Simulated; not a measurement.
# Monolayer BiBrO: surface electronic structure, part 2 of 4

Aim: the bands that angle-resolved photoemission would see on monolayer BiBrO, and the vacuum level.

DFT, r2SCAN, plane-wave PAW, default files, scalar-relativistic (the session's first sound run).

So far, gap on the k-mesh (eV): step 2 (the crystal that the slab is cut from) 2.55.

## 4. Bands by layer

The main run: bands along the zone's path, the projected DOS and the planar potential.

Contents of input.yaml:

```yaml
crystal:
  lattice:
    - [3.916, 0.0, 0.0]
    - [0.0, 3.916, 0.0]
    - [0.0, 0.0, 20.605438]
  atoms:
    - { symbol: Br, position: [0.5, 0.0, 0.6376816246] }
    - { symbol: Bi, position: [0.0, 0.5, 0.5605359807] }
    - { symbol: O, position: [0.5, 0.5, 0.5] }
    - { symbol: O, position: [0.0, 0.0, 0.5] }
    - { symbol: Bi, position: [0.5, 0.0, 0.4394640193] }
    - { symbol: Br, position: [0.0, 0.5, 0.3623183754] }
kpoints:
  mp_grid: { grid: [8, 8, 1] }
scf:
  occupations: { method: fermi_dirac, width: 0.02 }
  n_extra_bands: 9
hamiltonian:
  xc: r2scan
  pseudopotentials: { kind: paw }
output:
  forces: true
  write_potential: true
  volumetric_format: []
  efg: { contact_densities: true }
  dos:
    projected: true
    de: 0.05
    e_range: [-30, 12]
    method: { smearing: { sigma: 0.12, scheme: gaussian } }
  eigenstates:
    kpoints:
      - [0.5, 0.5, 0.0]
      - [0.475, 0.475, 0.0]
      - [0.45, 0.45, 0.0]
      - [0.425, 0.425, 0.0]
      - [0.4, 0.4, 0.0]
      - [0.375, 0.375, 0.0]
      # [... 40 more points ...]
      - [0.5, 0.42857143, 0.0]
      - [0.5, 0.46428571, 0.0]
    e_range: [-8.0, 6.0]
    unfold:
      supercell_matrix: [[1, 0, 0], [0, 1, 0], [0, 0, 1]]
      layers:
        axis: 3
        edges: [0.168195, 0.446932, 0.447032, 0.552967, 0.553067, 0.831805]
```

On the command line:

```console
dft run input.yaml --threads 2 --pin off --max-ram 4096MiB --backend cpu --events-out ev --progress --plain --runs-dir out
```

Numbers of over 12 decimals in the logs are rounded to 6 here.

The program printed:

```text
[...]
Crystal: 6 atoms, lattice volume = 315.986 Å³
Basis set: ecut = 500 eV, 7979 PW (Γ), exchange–correlation on 120×120×640 points (64 copies of the dense FFT grid, shifted against one another)
Bands: 37, of which v1, the nominal top of the filled ones, is band 28 counted from 1 (27 counted from 0)
Symmetry: 16 space group operations
[...]
k-points: 15 of 64
[...]
SCF iter   1: F=—  HF=-31547.096495 eV  |F-HF|=—  |Δ(HF+E_count)|=         —  Δρ=4.05e-3  dr2=6.06e-2  dr2_τ=1.23e-1  ethr=1.77e-3  ⟨swp⟩=10.5  Hψ=3068  notcnv=0  defer=4
[...]
SCF iter   8: F=-31547.170357 eV  HF=-31547.170357 eV  |F-HF|=4.24e-9  |Δ(HF+E_count)|=   2.51e-8  Δρ=1.48e-6  dr2=3.89e-9  dr2_τ=2.94e-10  ethr=1.79e-10  ⟨swp⟩=20.0  Hψ=5485  notcnv=0
SCF 1 converged in 8 iterations: F = -31547.170357 eV  dr2 = 3.89e-9
[...]
SCF converged after 8 iterations
Free energy (F): -31547.170357 eV
[...]
Internal energy: -31547.170357 eV  (E = F + TS)
E sigma→0 (E₀):  -31547.170357 eV
Fermi energy:    -0.377993 eV
[...]
--- Forces (eV/Å), atoms counted from 1 ---
  atom   1  Br     0.00000000     0.00000000     0.03530374
  atom   2  Bi     0.00000000     0.00000000     0.01570880
  atom   3  O      0.00000000     0.00000000     0.00000000
  atom   4  O      0.00000000     0.00000000    -0.00000000
  atom   5  Bi     0.00000000     0.00000000    -0.01570880
  atom   6  Br    -0.00000000     0.00000000    -0.03530374
  max |Σ_I F_I| component: 6.94e-18 eV/Å
[...]
atom   1  Br V_zz =    -5.635650   η = 0.0000   by run symmetry: allowed
            electrostatic potential = -4901.579227 V   contact ρ = 293000.702790 e/Å³
  atom   2  Bi V_zz =   -10.058475   η = 0.0000   by run symmetry: allowed
            electrostatic potential = -17817.926301 V   contact ρ = 17899288.570163 e/Å³
  atom   3  O  V_zz =    -0.523497   η = 0.0000   by run symmetry: allowed
            electrostatic potential = -614.857651 V   contact ρ = 2154.000883 e/Å³
  atom   4  O  V_zz =    -0.523497   η = 0.0000   by run symmetry: allowed
            electrostatic potential = -614.857651 V   contact ρ = 2154.000883 e/Å³
  atom   5  Bi V_zz =   -10.058475   η = 0.0000   by run symmetry: allowed
            electrostatic potential = -17817.926301 V   contact ρ = 17899288.570163 e/Å³
  atom   6  Br V_zz =    -5.635650   η = 0.0000   by run symmetry: allowed
            electrostatic potential = -4901.579227 V   contact ρ = 293000.702790 e/Å³
--- Band table (eV; the first three rows and the last of 15) ---
  k-point 0: bands = [... 24 lower, -2.5862, -2.4992, -2.3392, -2.3392, 1.0279, 1.5423, 3.6884, 3.6884, ... 5 higher]
  k-point 1: bands = [... 24 lower, -2.5357, -2.3034, -2.2146, -2.2034, 1.5714, 1.9726, 3.4601, 3.6624, ... 5 higher]
  k-point 2: bands = [... 24 lower, -2.3917, -2.2141, -2.0179, -1.9560, 2.6747, 2.8885, 3.1987, 3.6018, ... 5 higher]
  k-point 14: bands = [... 24 lower, -2.7649, -2.7649, -2.4624, -2.4624, 2.4349, 2.4349, 4.0031, 4.0031, ... 5 higher]
```

It took 34 s on 2 threads of Arm Neoverse V2, shared host; peak memory 1.2 GiB.

This step gave:

```yaml
free_energy: -31547.1704 eV
fermi_energy: -0.3780 eV
gap_on_the_k_mesh: 2.846 eV
ionisation_potential_upper_face: 7.586 eV
ionisation_potential_lower_face: 7.586 eV
```

A(k,E), total over k along the path and E. Zero: valence-band maximum.

Ten even steps from '0' (0.0 eV⁻¹) to '9' (6.6 eV⁻¹), each cell a mean:
```
443112432221211121277623444444
000234320123233346854431000000
012200024200000034122234321000
432211122210000220000000123444
000001000122223100000000000000
000000000012221000000000000000
000000000000000000000000000000
000000000000000000000000000000
000000000000000000000000000000
000000000000000000000000000000
000000233100000012333320000000
333344433567677888888998544433
777788877789997543322235886677
446643345544444310000000158544
232222221233334563100002421442
333221013200000124664454221113
432113531000000001224543333444
000232121000000000234410000000
442200001221112333221134322344
001222222223332110000000011100
000000000000000000000000000000
000000000000000000000000000000
```
Columns: k along the path (Å⁻¹) from 0 to 2.74; rows upwards: E (eV) from -6.26 to 6.03.

A(k,E), top over k along the path and E. Zero: valence-band maximum.

Ten even steps from '_' (0.01 eV⁻¹) to '@' (2.58 eV⁻¹), each cell a mean:
```
::::::____::----::..............::....======::::------::::::
______..::--::::__..::::::::------++**==------..____________
____....______..::..____________::::..::::::------..________
----::..............__________....________________::--------
__________________..............____________________________
______________________......________________________________
____________________________________________________________
____________________________________________________________
____________________________________________________________
____________________________________________________________
____________::--::..____________..::::----::..______________
--------======----++##%%%%%%%%%%@@@@@@@@@@@@@@@@++========--
------++##########%%@@@@@@@@%%++==----::::::--++%%%%==------
====++++----::::----::......::::..________________--**++====
----::..........____________....::::____________..__..====--
--::::::..______..______________..::--------::........__..--
::::..____..::..____________________..__..........::::--::::
______......____________________________....________________
::::....____________________________________..........::::::
______..____________________________________________________
____________________________________________________________
____________________________________________________________
```
Columns: k along the path (Å⁻¹) from 0 to 2.74; rows upwards: E (eV) from -6.26 to 6.03.

A(k,E), middle over k along the path and E. Zero: valence-band maximum.

Values in eV⁻¹, 12 rows by 16 columns, each cell a mean:
```
0.88 0.67 0.79 0.97 0.45 0.48 0.58 0.57 0.62 1.14 1.64 1.25 0.77 0.75 0.80 0.87
0.51 0.44 0.23 0.40 0.98 0.28 0.05 0.08 0.76 0.74 0.40 0.45 0.62 0.63 0.57 0.50
0.07 0.18 0.29 0.26 0.21 0.78 0.59 0.78 0.36 0.03 0.02 0.02 0.03 0.04 0.06 0.06
0.02 0.02 0.02 0.02 0.02 0.06 0.37 0.16 0.02 0.02 0.01 0.01 0.01 0.01 0.02 0.02
0.02 0.02 0.02 0.02 0.02 0.02 0.03 0.02 0.02 0.02 0.02 0.02 0.02 0.02 0.02 0.02
0.05 0.04 0.05 0.19 0.28 0.09 0.05 0.06 0.13 0.33 0.40 0.35 0.11 0.04 0.04 0.04
1.74 1.24 1.15 0.85 0.69 0.78 1.00 0.89 0.82 0.73 0.68 0.71 0.92 0.90 1.15 1.75
0.69 1.12 1.18 1.24 1.30 1.98 2.40 2.26 1.59 0.32 0.09 0.08 0.33 1.60 1.41 0.69
0.83 0.75 0.74 0.70 1.21 0.74 0.18 0.42 1.00 1.95 1.63 1.64 2.04 0.95 0.80 0.89
0.36 0.68 0.99 1.23 0.75 0.17 0.10 0.10 0.21 0.94 1.86 2.01 0.55 0.17 0.20 0.30
0.97 0.81 0.63 0.66 0.84 1.44 1.53 1.53 1.39 0.81 0.30 0.14 0.86 1.09 1.03 0.97
0.03 0.03 0.05 0.06 0.05 0.05 0.05 0.05 0.04 0.03 0.02 0.02 0.03 0.03 0.03 0.03
```
Columns: k along the path (Å⁻¹) from 0 to 2.74; rows upwards: E (eV) from -6.26 to 6.03.

Peaks of A(k,E) at the labelled points: for each region the eleven nearest the zero at most, each over 6 % of that point's highest, and the highest may be left out; weight and spread sum the levels within three half widths or 0.3 eV, so near peaks share levels. Peaks of the spectral function, the first 40 of 73 rows:

```tsv
point	weight on	E (eV)	A (1/eV)	weight near the peak	rms spread of levels (eV)
M	total	-4.42	8.012	2	0
M	total	-3.1	8.043	2	0
M	total	-2.38	8.131	2	0
M	total	-1.34	8.36	2	0
M	total	-0.94	8.78	4	0.151
M	total	-0.64	8.573	2	0
M	total	4.26	7.933	2	0
M	total	5.82	8.056	2	0
M	top	-4.42	1.673	0.416	0
M	top	-3.1	1.951	0.479	0
M	top	-2.38	3.863	0.961	0
M	top	-1.34	3.036	0.751	0
M	top	-0.64	3.823	0.95	0
M	top	4.26	2.799	0.706	0
M	top	5.82	1.998	0.494	0
M	middle	-4.42	4.66	1.166	0
M	middle	-3.1	4.14	1.042	0
M	middle	-1.34	2.288	0.497	0
M	middle	-0.94	7.89	2.069	0.065
M	middle	4.26	2.328	0.585	0
M	middle	5.82	4.058	1.012	0
Γ	total	-4.68	7.97	2	0
Γ	total	-1.9	5.631	3	0.08
Γ	total	-1.74	8.885	3	0.08
Γ	total	-1	6.266	4	0.102
Γ	total	-0.76	12.56	7	0.166
Γ	total	-0.52	9.849	5	0.111
Γ	total	2.84	4.078	1	0
Γ	total	3.36	4.103	1	0
Γ	total	5.5	7.945	2	0
Γ	top	-4.68	0.531	0.132	0
Γ	top	-1.74	0.596	0.167	0.076
Γ	top	-1	2.151	1.498	0.102
Γ	top	-0.76	5.396	2.926	0.161
Γ	top	-0.52	4.567	2.327	0.111
Γ	top	2.84	0.965	0.236	0
Γ	top	3.36	0.993	0.242	0
Γ	top	5.5	2.661	0.67	0
Γ	middle	-4.68	6.904	1.735	0
Γ	middle	-1.9	4.97	2.664	0.081
```

The DOS has structure finer than the step of the table below, so its rows give means over 2 eV, whole bins alone (the curve runs from -24.7 to 7.96 eV). Peaks (eV: height): total -22.6: 67.0, -13.3: 9.33, -0.7: 12.3; Br 4p -2.0: 1.62, -0.7: 10.1; O 2p -4.6: 2.78, -3.0: 2.25, -2.1: 2.49, -1.0: 2.89; Bi 6s -9.6: 3.57, -8.8: 1.04, -8.1: 0.928, -0.1: 1.04; Bi 6p 4.4: 2.42, 5.0: 3.71, 5.5: 4.82, 6.5: 3.38.

DOS against E, zero at the valence-band maximum; means over each step; 7 of 8 lines; values in states/eV/cell:

```tsv
E (eV)	total	Br 4p	O 2p	Bi 6s	Bi 6p	O 2s	Br 4s
-22	9.90	0.00202	0.0182	0.00197	0.00903	0.0789	0.00107
-20	0.265	7.8e-4	8.8e-4	0.0365	0.0350	0.186	7.5e-4
-18	1.72	0.00135	0.00650	0.0581	0.182	1.38	3.4e-4
-16	0.0107	0	4.4e-6	0	1.1e-4	0.00993	0
-14	1.99	0.00461	0.00509	0.0333	0.111	0.00982	1.82
-12	0.0130	2.1e-5	1.4e-5	9.0e-6	2.0e-4	2.2e-5	0.0127
-10	1.42	0.0332	0.267	1.05	0.00298	0.0349	0.0325
-8	0.576	0.0244	0.0490	0.419	0.00472	0.0605	0.0173
-6	0.0705	0.00529	0.0423	7.3e-4	0.0193	1.1e-4	0.00203
-4	2.86	0.329	1.69	0.0367	0.725	0.0251	0.0260
-2	4.50	1.66	2.13	0.0770	0.539	0.0250	0.0138
0	4.57	3.42	0.802	0.219	0.0796	0.00306	0.00306
2	0.0144	3.0e-5	0	7.1e-6	0.0115	0.00204	4.1e-4
4	1.80	0.170	0.146	0.0156	1.23	0.123	0.0311
6	4.07	0.308	0.663	0.0417	2.71	0.0348	0.0346
```

Simulated valence spectra by photon energy, shown to 13 eV, since a deeper line would dwarf them at some energies; the 100 % can be that line's tail at the edge; this run's widths, added to any smearing of the DOS itself: Gaussian 0.35 eV, Lorentzian 0.2 eV. Intensity against binding energy, zero at the valence-band maximum; values in % of the maximum within 13 eV:

```tsv
binding energy (eV)	21.2 eV	100 eV	1486.7 eV	8047.8 eV
-1.0	2.00	2.35	1.98	2.31
-0.5	5.43	5.94	5.37	6.35
0.0	40.5	41.6	40.6	49.3
0.5	87.7	72.9	89.7	92.7
1.0	87.3	99.1	79.9	80.3
1.5	45.2	76.6	33.5	36.7
2.0	34.7	75.1	20.8	29.4
2.5	33.0	71.9	19.7	30.1
3.0	33.6	75.4	20.1	35.1
3.5	20.8	51.2	11.1	20.1
4.0	19.1	49.4	9.31	17.5
4.5	25.1	65.7	12.0	24.5
5.0	14.2	37.8	7.01	14.9
5.5	2.05	5.24	1.33	2.63
6.0	0.891	2.24	0.821	1.64
6.5	0.607	1.57	0.787	1.74
7.0	0.628	1.82	1.55	4.33
7.5	1.22	3.98	4.60	14.4
8.0	1.77	5.64	6.03	19.5
8.5	2.05	6.37	6.14	20.5
9.0	3.38	10.0	9.05	31.8
9.5	8.21	22.6	19.9	74.8
10.0	6.74	18.3	15.0	58.3
10.5	0.834	2.59	2.27	7.59
11.0	0.300	1.27	1.29	3.47
11.5	-	1.14	1.35	3.26
12.0	-	1.38	1.91	4.53
12.5	-	2.63	4.31	10.5
```

Maxima picked by a test of local sharpness, so broad peaks and shoulders can be missing; peaks within 0.45 eV of a curve's cut are left out. Valence peaks, by row:

```tsv
photon energy (eV)	binding energy (eV)	height (% of the maximum within 13 eV)	main shell	its share (%)
21.2	9.71	10.24	O 2p	55.44
21.2	4.61	25.79	O 2p	70.4
21.2	2.86	34.33	O 2p	57.2
21.2	2.06	35.14	O 2p	56.02
21.2	0.7101	100	Br 4p	82.99
100	22.61	1460	Bi 5d	99.5
100	17.81	64.71	O 2s	86.65
100	13.36	49.77	Br 4s	94.16
100	9.71	27.75	O 2p	71.14
100	8.16	6.257	O 2p	38.52
100	4.61	67.95	O 2p	92.92
100	2.91	76.13	O 2p	89.75
100	2.11	76.09	O 2p	90.2
100	1.06	100	O 2p	75.04
1487	22.61	1765	Bi 5d	99.84
1487	17.81	37.11	O 2s	70.02
1487	13.36	93.57	Br 4s	96.24
1487	9.71	23.98	Bi 6s	80.19
1487	8.16	6.582	Bi 6s	64.05
1487	4.61	12.28	Bi 6p	37.4
1487	2.91	20.57	Br 4p	55.74
1487	2.06	21.09	Br 4p	66.92
1487	0.7101	100	Br 4p	94.75
8048	22.61	2614	Bi 5d	99.9
8048	17.86	37.47	O 2s	43.69
8048	13.36	236.5	Br 4s	95.78
8048	9.71	91.86	Bi 6s	92.41
8048	8.16	21.51	Bi 6s	86.51
8048	4.61	25.48	Bi 6p	68.74
8048	2.96	35.35	Bi 6p	53.4
8048	2.11	30.38	Bi 6p	41.83
8048	0.6601	100	Br 4p	86.43
```

The planar mean, electrostatic potential oscillates, so the rows of the table below give means over windows of 1.55 Å about each position, cut where the curve ends. Its maxima inside the range that stand out by 2 % of the span (Å: eV): 8.2: -1.97, 9.8: -4.09, 10.8: -4.09, 12.4: -1.97. Its minima: 7.6: -5.05, 9.0: -10.3, 10.3: -5.79, 11.6: -10.3, 13.0: -5.05.

From the valence-band maximum. The planar mean, electrostatic potential by z; means over each step:

z (Å), planar mean, electrostatic potential (eV) and a bar from the least value:
```
     0.78        7.6 ##############################
     2.33        7.6 ##############################
     3.88        7.6 ##############################
     5.43        7.5 ##############################
     6.98        0.4 ###############
     8.53       -6.0 ##
    10.08       -5.3 ###
    11.63       -6.9 
    13.18       -2.3 ##########
    14.73        7.0 #############################
    16.28        7.6 ##############################
    17.83        7.6 ##############################
    19.38        7.6 ##############################
```

The intensity has structure finer than the step of the table below, so its rows give means over 1 eV, whole bins alone (the curve runs from -24.7 to 1.46 eV). Peaks (eV: height): Br K-beta valence -0.7: 99.9; Br K-beta valence, E along x -0.7: 94.1; Br K-beta valence, E along y -0.7: 94.1; Br K-beta valence, E along z -0.7: 112; Br L3-N1 -13.4: 99.6.

Shapes are the site's partial DOS without matrix elements, which overweights lines from ligand s bands. The intensity by emission energy less the core level's binding energy, zero at the valence-band maximum; means over each step; 7 of 9 lines; values in % of the unpolarised maximum:

```tsv
emission energy less the core level's binding energy (eV)	Br K-beta valence	Br K-beta valence, E along x	Br K-beta valence, E along y	Br K-beta valence, E along z	Br L3-N1	O K	O K, E along x
-24	0.412	0.413	0.413	0.411	0.328	0.0552	0.0570
-23	0.469	0.472	0.472	0.464	0.432	1.03	1.08
-22	0.510	0.512	0.512	0.507	0.514	0.572	0.592
-21	0.548	0.546	0.546	0.551	0.626	0.0579	0.0599
-20	0.610	0.604	0.604	0.621	0.839	0.0665	0.0760
-19	0.689	0.683	0.683	0.700	1.17	0.274	0.379
-18	0.765	0.765	0.765	0.765	1.69	0.385	0.532
-17	0.851	0.853	0.853	0.846	2.73	0.135	0.164
-16	0.970	0.973	0.973	0.964	5.28	0.0831	0.0844
-15	1.14	1.14	1.14	1.13	14.3	0.103	0.0990
-14	1.37	1.38	1.38	1.36	59.6	0.353	0.164
-13	1.63	1.65	1.65	1.60	74.7	0.359	0.247
-12	1.97	2.02	2.02	1.88	19.1	0.264	0.270
-11	2.54	2.65	2.65	2.32	6.68	0.810	0.889
-10	3.43	3.64	3.64	3.01	4.57	15.6	16.3
-9	4.28	4.51	4.51	3.84	3.18	9.42	10.4
-8	5.15	5.28	5.28	4.91	2.17	2.52	3.20
-7	6.65	6.73	6.73	6.49	1.47	1.08	1.17
-6	9.71	9.87	9.87	9.41	1.10	2.47	2.52
-5	15.7	16.2	16.2	14.7	1.60	46.6	48.3
-4	25.4	27.0	27.0	22.2	1.39	65.1	65.6
-3	41.4	44.0	44.0	36.3	1.20	84.7	75.4
-2	67.6	67.8	67.8	67.2	0.894	88.5	96.0
-1	95.6	90.6	90.6	105	0.649	86.8	84.9
0	80.2	76.6	76.6	87.5	0.395	34.0	30.8
```

Window up to 8.0 eV. Shell moments, by row:

```tsv
element	shell	occupied states an atom	centre of occupied part (eV)	rms width of occupied part (eV)	centre up to the window's top (eV)	rms width up to the window's top (eV)
Br	4s	1.93	-13.06	1.674	-12.45	3.652
Br	4p	5.477	-1.183	1.411	-0.6428	2.279
Bi	6s	1.931	-8.386	4.067	-7.987	4.631
Bi	6p	1.708	-5.879	5.667	2.096	6.09
Bi	5d	9.997	-22.55	0.9882	-22.54	1.062
O	2s	1.822	-17.33	3.531	-15.57	6.849
O	2p	5.018	-3.044	2.578	-1.79	3.911
```

The spectra weight each projected shell by its atomic cross section (Dirac–Hartree–Slater) and angular factor, for unpolarised light with the analyser at 54.7° from the beam. Broadening, on top of any smearing of the DOS itself: a Gaussian of 0.35 eV and a Lorentzian of 0.2 eV plus 0 times the binding energy (full widths), Fermi edge at 300 K. Each atom is damped by exp[−depth/(λ cos θ)], θ = 30° from the normal, λ from the universal curve. Curves are cut 10 eV under the photon energy, above any shell that the free atom's threshold puts out of reach, or at the lower edge of the window: 11.2 eV at 21.2 eV, 24.8 eV at 100 eV, 24.8 eV at 1486.7 eV and 24.8 eV at 8047.8 eV. Dipole terms alone, which is rough above 3 keV; no background, satellites or final-state effects.

Share of each shell in the spectrum's area (%), by photon energy:

```tsv
shell	21.2 eV	100 eV	1486.7 eV	8047.8 eV
Br 4s	0.0	2.5	4.7	7.8
Br 4p	52.6	3.1	9.3	5.6
Bi 6s	2.3	0.5	2.1	6.0
Bi 6p	5.7	0.5	1.2	3.0
Bi 5d	0.0	65.0	78.8	76.3
O 2s	0.0	7.1	3.3	1.4
O 2p	39.3	21.3	0.6	0.0
```

Cross sections used, in Mb an electron:

```tsv
shell	21.2 eV	100 eV	1486.7 eV	8047.8 eV
Br 4s	-	0.072	0.0013	3.9e-5
Br 4p	3.2	0.032	8.7e-4	9.9e-6
Bi 6s	0.44	0.016	5.5e-4	3.0e-5
Bi 6p	1.4	0.019	3.6e-4	1.7e-5
Bi 5d	-	0.42	0.0041	7.5e-5
O 2s	-	0.26	9.4e-4	7.3e-6
O 2p	2.7	0.29	6.3e-5	9.4e-8
```

Regions along c: top from 11.4 to 17.1 Å, middle from 9.2 to 11.4 Å. The top region's edge passes close to a layer, so the weights are only a guide.

States with weight above 0.08 nearest the zero at M of the zone, within the window kept, -5.0 to 6.1 eV (levels that the program groups as degenerate share a row):

```tsv
E (eV)	weight, total	weight, top	weight, middle
-4.42	2.00	0.42	1.17
-3.09	2.00	0.48	1.04
-2.38	2.00	0.96	0.08
-1.35	2.00	0.75	0.50
-0.95	2.00	0.01	1.97
-0.65	2.00	0.95	0.10
4.25	2.00	0.71	0.58
5.82	2.00	0.49	1.01
```

States with weight above 0.08 nearest the zero at Γ of the zone, within the window kept, -5.0 to 6.1 eV (levels that the program groups as degenerate share a row):

```tsv
E (eV)	weight, total	weight, top	weight, middle
-4.68	2.00	0.13	1.74
-1.91	1.00	0.04	0.91
-1.74	2.00	0.12	1.75
-1.02	1.00	0.34	0.33
-0.87	1.00	0.26	0.47
-0.77	2.00	0.90	0.20
-0.68	1.00	0.48	0.04
-0.52	2.00	0.94	0.11
2.85	1.00	0.24	0.53
3.36	1.00	0.24	0.52
```

States with weight above 0.08 nearest the zero at X of the zone, within the window kept, -5.0 to 6.1 eV (levels that the program groups as degenerate share a row):

```tsv
E (eV)	weight, total	weight, top	weight, middle
-3.91	2.00	0.30	1.40
-3.28	2.00	0.09	1.83
-2.81	2.00	0.58	0.85
-0.66	2.00	0.79	0.42
-0.29	2.00	0.99	0.01
-0.09	2.00	0.64	0.71
4.96	2.00	0.72	0.55
5.60	2.00	0.68	0.63
6.03	2.00	0.40	1.20
```

The largest force component on a free atom is 0.035 eV/Å, a little over the usual target of 0.03 eV/Å.

[end of part 2 of 4]

[Logs are printed without paths, hosts, clocks, repeated set-up lines and the standing remarks that a program may print on its own settings, such as how far it seeks lower states.]

[Hosts, paths, dates, database ids (printed as entryN), source tags and the programs' standing remarks are cut or masked in the printed files.]

[Maps of the electrostatic potential energy from the program leave out the sawtooth potential of an applied field or a dipole correction, so their vacuum need not be flat; work functions include it.]
